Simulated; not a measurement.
# Effective band structure of Li with a Li vacancy, part 2 of 2

Aim: the bands of Li with a Li vacancy unfolded onto the small cell's zone, to see what the defect does to them.

DFT, PBE, plane-wave PAW, default files, scalar-relativistic.

So far. Step 2 (The host crystal): At the Fermi level the DOS is 0.48 states/eV a cell.

## 4. Effective bands

The supercell folds the bands of 16 small cells together. Projecting each state on the small cell's wave vectors undoes that and gives the initial-state part of what angle-resolved photoemission maps, without matrix elements.

input.yaml reads:

```yaml
crystal:
  lattice:
    - [-5.26395, 5.26395, 1.75465]
    - [5.26395, -1.75465, 5.26395]
    - [1.75465, 5.26395, -5.26395]
  atoms:
    - { symbol: Li, position: [-0.0135237218, -0.006242364, -0.0135237218] }
    - { symbol: Li, position: [0.5034428867, 0.0090847263, 0.5034428867] }
    - { symbol: Li, position: [0.4342211599, 0.1387147636, 0.9633104965] }
    - { symbol: Li, position: [0.3157788401, 0.3612852364, 0.7866895035] }
    - { symbol: Li, position: [0.2465571133, 0.4909152737, 0.2465571133] }
    - { symbol: Li, position: [0.1877062333, 0.6457540015, 0.7036472874] }
    - { symbol: Li, position: [0.140135651, 0.7735291417, 0.140135651] }
    - { symbol: Li, position: [0.0463527126, 0.8542459985, 0.5622937667] }
    - { symbol: Li, position: [0.9633104965, 0.1387147636, 0.4342211599] }
    - { symbol: Li, position: [0.875, 0.25, 0.875] }
    - { symbol: Li, position: [0.7866895035, 0.3612852364, 0.3157788401] }
    - { symbol: Li, position: [0.7635237218, 0.506242364, 0.7635237218] }
    - { symbol: Li, position: [0.7036472874, 0.6457540015, 0.1877062333] }
    - { symbol: Li, position: [0.609864349, 0.7264708583, 0.609864349] }
    - { symbol: Li, position: [0.5622937667, 0.8542459985, 0.0463527126] }
kpoints:
  mp_grid: { grid: [4, 6, 4] }
scf:
  occupations: { method: fermi_dirac, width: 0.05 }
  n_extra_bands: 18
hamiltonian:
  xc: pbe
  pseudopotentials: { kind: paw }
output:
  forces: true
  stress: true
  dos:
    projected: true
    de: 0.05
    e_range: [-30, 12]
    method: { smearing: { sigma: 0.1, scheme: gaussian } }
  eigenstates:
    kpoints:
      - [0.0, 0.0, 0.0]
      - [0.15, -0.05, 0.15]
      - [0.3, -0.1, 0.3]
      - [0.45, -0.15, 0.45]
      - [-0.4, -0.2, -0.4]
      - [-0.25, -0.25, -0.25]
      # [... 30 more points ...]
      - [0.125, -0.125, -0.375]
      - [0.0625, -0.3125, -0.1875]
    e_range: [-9.0, 4.0]
    unfold: { supercell_matrix: [[2, -1, 0], [1, 3, 1], [0, -1, 2]] }
```

Run with:

```
$ dft run input.yaml --threads 2 --pin off --max-ram 6144MiB --backend cpu --events-out ev --progress --plain --runs-dir out
```

The job ended after 29 s (2 threads of Arm Neoverse V1, shared host; peak memory 0.75 GiB).

This step gave:

| Item | Value |
| --- | --- |
| pressure | -1.033 GPa |
| share of occupied states in no projected shell | 0.0852 of the occupied states in the window |
| DOS at the Fermi level | 7.850 states/eV/cell |

A(k,E), total over k along the path and E. Zero: Fermi level.

Ten even steps from '0' (0.00 eV⁻¹) to '9' (1.72 eV⁻¹), each cell a mean:
```
000000002431000000008412606832
000002003143000000003848302345
000001000200000000001495000310
000001000200000000012011000210
000012000220000000000000000031
000010000142000000030000000034
000030000013000000010000000002
000010000002100000300000000000
000300000000200000200000000000
001200000000200002200000000000
002100000000040003000000000000
133000000000022132000000000000
640000000000004630000000000000
100000000000000100000000000000
000000000000000000000000000000
000000000000000000000000000000
000000000000000000000000000000
000000000000000000000000000000
000000000000000000000000000000
000000000000000000000000000000
000000000000000000000000000000
000000000000000000000000000000
```
Columns: k along the path (Å⁻¹) from 0 to 8.32 (not evenly spaced); rows upwards: E (eV) from -8.7 to 3.7.

Peaks of A(k,E) at the labelled points: for each region the eleven nearest the zero at most, each over 6 % of that point's highest, less those above the energy where the solved bands run out; weight and spread sum the levels within three half widths or 0.3 eV, so near peaks share levels. Peaks of the spectral function:

```
point  weight on  E (eV)  A (1/eV)  weight near the peak  rms spread of levels (eV)
    Γ      total   -3.42     1.559                 0.979                          0
    H      total   -1.36     0.016                 0.011                      0.091
    H      total     0.1     0.019                 0.015                      0.166
    H      total     1.7     0.035                 0.024                      0.114
    H      total     3.1     0.033                 0.064                      0.251
    H      total    3.66     0.079                 0.063                      0.241
    N      total    0.32     1.232                  0.95                      0.165
    N      total    3.04     1.477                 0.954                      0.046
    P      total    3.36     3.697                 2.777                      0.167
```

* holds the states left over by the projection beside any projected weight of its own. DOS against E, zero at the Fermi level; read off at these points; values in states/eV/cell:

```
E (eV)    total    Li 2s   Li 2p*
 -5.12        0        0        0
 -4.92        0        0        0
 -4.62        0        0        0
 -4.42        0        0        0
 -4.12        0        0        0
 -3.92        0        0        0
 -3.62  0.00279  0.00279        0
 -3.42    0.321    0.320   5.9e-4
 -3.12     2.03     2.03  0.00677
 -2.92     2.14     2.13   0.0112
 -2.62     2.75     2.73   0.0223
 -2.42     2.74     2.71   0.0305
 -2.12     4.27     4.19   0.0748
 -1.93     4.88     4.78    0.107
 -1.73     3.25     3.15   0.0977
 -1.43     5.36     5.11    0.244
 -1.32     6.18     5.87    0.311
 -1.23     5.37     5.06    0.307
 -0.93     5.11     4.70    0.409
 -0.72     6.06     5.41    0.649
 -0.42     6.59     5.52     1.07
 -0.23     6.59     5.16     1.43
 -0.03     7.31     5.18     2.13
  0.07     9.07     6.10     2.97
  0.28     8.42     4.97     3.44
  0.57     7.99     3.10     4.88
  0.78     7.82     2.81     5.01
  0.97     8.19     2.72     5.47
  1.27     7.70     2.48     5.22
  1.48     4.98     1.29     3.69
  1.68     5.19    0.911     4.28
  1.77     5.06    0.746     4.31
  1.98     3.42    0.415     3.00
  2.27     3.90    0.775     3.13
  2.48     1.49    0.217     1.28
  2.77     2.51    0.211     2.30
  2.98     4.50     1.12     3.38
  3.27     10.2     4.68     5.53
  3.48     11.8     3.65     8.14
  3.77     8.45     2.25     6.20
  3.98     9.15     2.23     6.92
```

Sums over each group's atoms; a table of it gives point samples, which can step over narrow peaks. Table of DOS of the group by E, zero at the Fermi level; values in states/eV:

```
E (eV)  Li6: Li 2s  Li3: Li 2s  Li2: Li 2s  Li7: Li 2s  Li1: Li 2s  Li10: Li 2s
 -5.08           0           0           0           0           0            0
 -4.67           0           0           0           0           0            0
 -4.28           0           0           0           0           0            0
 -3.67      4.0e-4      3.5e-4      1.8e-4      1.8e-4      2.0e-4       1.0e-4
 -3.27       0.364       0.318       0.161       0.163       0.190       0.0969
 -2.88       0.773       0.648       0.306       0.342       0.441        0.224
 -2.27        1.11       0.942       0.486       0.434       0.561        0.284
 -1.88       0.976        1.01       0.511       0.530       0.569        0.259
 -1.48        1.25        1.38       0.706       0.592       0.579        0.265
 -1.07        1.29        1.46       0.617       0.729       0.701        0.396
 -0.68        1.32        1.32       0.825       0.711       0.714        0.274
 -0.07        1.42        1.32       0.644       0.728       0.730        0.302
  0.33        1.21        1.32       0.631       0.601       0.629        0.316
  0.72       0.815       0.780       0.450       0.526       0.274        0.236
  1.32       0.565       0.629       0.285       0.303       0.341        0.169
  1.73       0.227       0.235      0.0713       0.139      0.0995       0.0578
  2.12       0.128       0.156       0.109      0.0946      0.0541       0.0551
  2.52      0.0480      0.0741      0.0396      0.0370      0.0298       0.0317
  2.92       0.222       0.209      0.0913      0.0965      0.0721       0.0573
  3.52       0.853       0.904       0.381       0.436       0.488        0.214
  3.92       0.581       0.571       0.291       0.315       0.354        0.119
```

This run's widths, added to any smearing of the DOS itself: Gaussian 0.15 eV, Lorentzian 0.1 eV. Intensity against binding energy, zero at the Fermi level; values in % of the maximum within 13 eV:

```
binding energy (eV)  21.2 eV  100 eV  1486.7 eV = 2150 eV = 9251.7 eV
              -1.38    0.762   0.753                            0.751
              -1.18    0.941   0.930                            0.927
              -0.97     1.20    1.19                             1.18
              -0.68     1.92    1.89                             1.88
              -0.47     2.98    2.92                             2.91
              -0.28     6.09    5.95                             5.92
              -0.07     29.1    28.2                             28.0
               0.03     58.9    57.2                             56.8
               0.23     92.1    90.0                             89.6
               0.42     98.5    97.0                             96.7
               0.62     97.3    96.4                             96.2
               0.82     96.1    95.6                             95.5
               1.12     96.5    96.3                             96.3
               1.32     99.7    99.8                             99.8
               1.52     86.9    87.0                             87.1
               1.73     70.2    70.4                             70.5
               2.02     84.6    84.9                             85.0
               2.23     74.5    74.9                             74.9
               2.42     57.4    57.7                             57.7
               2.62     56.1    56.4                             56.5
               2.92     45.4    45.7                             45.7
               3.12     34.9    35.1                             35.1
               3.33     19.8    19.9                             19.9
               3.52     5.56    5.58                             5.59
               3.83     1.60    1.60                             1.61
               4.03     1.12    1.12                             1.12
               4.22    0.852   0.854                            0.854
               4.42    0.684   0.685                            0.685
               4.72    0.519   0.520                            0.520
               4.92    0.443   0.444                            0.444
               5.12    0.384   0.384                            0.384
```

Maxima picked by a test of local sharpness, so broad peaks and shoulders can be missing; peaks within 0.45 eV of a curve's cut are left out. Valence peaks, by row:

```
photon energy (eV)  binding energy (eV)  height (% of the maximum within 13 eV)  main shell  its share (%)
              21.2                 2.75                                   59.08       Li 2s          99.88
              21.2                    2                                   84.95       Li 2s          99.69
              21.2                  1.3                                     100       Li 2s          99.22
              21.2                 1.05                                   96.76       Li 2s          98.94
              21.2                 0.75                                   97.86       Li 2s           98.4
              21.2                  0.5                                   99.24       Li 2s          97.66
               100                 2.75                                    59.4       Li 2s          99.98
               100                    2                                   85.28       Li 2s          99.94
               100                  1.3                                     100       Li 2s          99.85
               100                 1.05                                   96.54       Li 2s           99.8
               100                 0.75                                    97.2       Li 2s          99.69
               100                  0.5                                   97.99       Li 2s          99.55
              1487                 2.75                                   59.47       Li 2s            100
              1487                    2                                   85.35       Li 2s            100
              1487                  1.3                                     100       Li 2s          99.99
              1487                 1.05                                   96.49       Li 2s          99.99
              1487                 0.75                                   97.05       Li 2s          99.99
              1487                  0.5                                    97.7       Li 2s          99.98
              2150                 2.75                                   59.47       Li 2s            100
              2150                    2                                   85.35       Li 2s            100
              2150                  1.3                                     100       Li 2s            100
              2150                 1.05                                   96.49       Li 2s            100
              2150                 0.75                                   97.05       Li 2s          99.99
              2150                  0.5                                    97.7       Li 2s          99.99
              9252                 2.75                                   59.47       Li 2s            100
              9252                    2                                   85.35       Li 2s            100
              9252                  1.3                                     100       Li 2s            100
              9252                 1.05                                   96.49       Li 2s            100
              9252                 0.75                                   97.05       Li 2s            100
              9252                  0.5                                   97.69       Li 2s            100
```

Window up to 4.0 eV. Shell moments, by row:

```
element  shell  occupied states an atom  centre of occupied part (eV)  rms width of occupied part (eV)  centre up to the window's top (eV)  rms width up to the window's top (eV)
     Li     2s                    0.915                        -1.421                           0.8945                             -0.1249                                   1.94
     Li    2p*                  0.08523                       -0.5964                           0.5664                               2.021                                  1.414
```

Recipe: projected DOS times atomic cross section and asymmetry factor (linear light, 0° from the polarisation), occupied states only, Fermi edge at 300 K, a Lorentzian width of 0.1 eV growing by 0 eV per eV of binding energy, and a resolution of 0.15 eV. Curves are cut 10 eV under the photon energy, above any shell that the free atom's threshold puts out of reach, or at the lower edge of the window: 5.2 eV at 21.2 eV, 5.2 eV at 100 eV, 5.2 eV at 1486.7 eV, 5.2 eV at 2150 eV and 5.2 eV at 9251.7 eV. A star in tables and legends marks shells that hold the states left over by the projection (8.5 % of the filled ones), a stand-in for orbitals that the files don't project on. Matrix elements of the solid and inelastic losses aren't modelled, nor non-dipole terms, which matter above 3 keV.

How the area divides among the shells (%):

```
shell  21.2 eV  100 eV  1486.7 eV  2150 eV  9251.7 eV
Li 2s     98.7    99.8      100.0    100.0      100.0
```

States with weight above 0.08 nearest the zero at Γ of the zone, within the window kept, -3.4 to 4.0 eV (levels that the program groups as degenerate share a row):

```
E (eV)  weight, total
 -3.42           0.98
```

States with weight above 0.08 nearest the zero at N of the zone, within the window kept, -3.4 to 4.0 eV (levels that the program groups as degenerate share a row):

```
E (eV)  weight, total
  0.31           0.48
  0.31           0.24
  0.69           0.23
  3.01           0.48
  3.07           0.46
```

States with weight above 0.08 nearest the zero at P of the zone, within the window kept, -3.4 to 4.0 eV (levels that the program groups as degenerate share a row):

```
E (eV)  weight, total
  3.27           0.42
  3.32           0.78
  3.39           0.91
  3.49           0.40
  3.93           0.20
```

The largest force component on a free atom is 0.005 eV/Å, so the atoms are at rest for these settings too. At the Fermi level the DOS is 7.85 states/eV a cell.

## 5. Summary of results

| Property | Result |
| --- | --- |
| least gap of the main run, on its meshes and path | under 0.05 eV or none |
| weight of the stored levels near the edges (6 eV each way at most) held by levels of under half a state | 35 %, in 3.2 levels a point |
| strongest listed peak within 13 eV of the zero, at 1486.7 eV | 1.3 eV binding, mostly Li 2s |
| strongest listed peak within 13 eV of the zero, at 21.2 eV | 1.3 eV binding, mostly Li 2s |

What this shows: In Li with a Li vacancy, 45 % of the unfolded weight of the stored levels near the edges (6 eV each way at most) lies in levels of weight 0.8 or more, which follow one band of the small cell, and 35 % in levels under 0.5; close or degenerate levels can share a band's weight without a visible splitting, and the cell has no clear gap on its mesh. Point labels of the unfolded spectra are those of the small cell's ideal zone; band tables of other cells use their own zones, and a strained cell shifts the points a little. One cell of 15 atoms and one direction of each star were sampled; over many such cells the split levels would merge into broadened bands.

[Logs are printed without paths, hosts, clocks, repeated set-up lines and the standing remarks that a program may print on its own settings, such as how far it seeks lower states.]

[Hosts, paths, dates, database ids (printed as entryN), source tags and the programs' standing remarks are cut or masked in the printed files.]

[Maps of the electrostatic potential energy from the program leave out the sawtooth potential of an applied field or a dipole correction, so their vacuum need not be flat; work functions include it.]
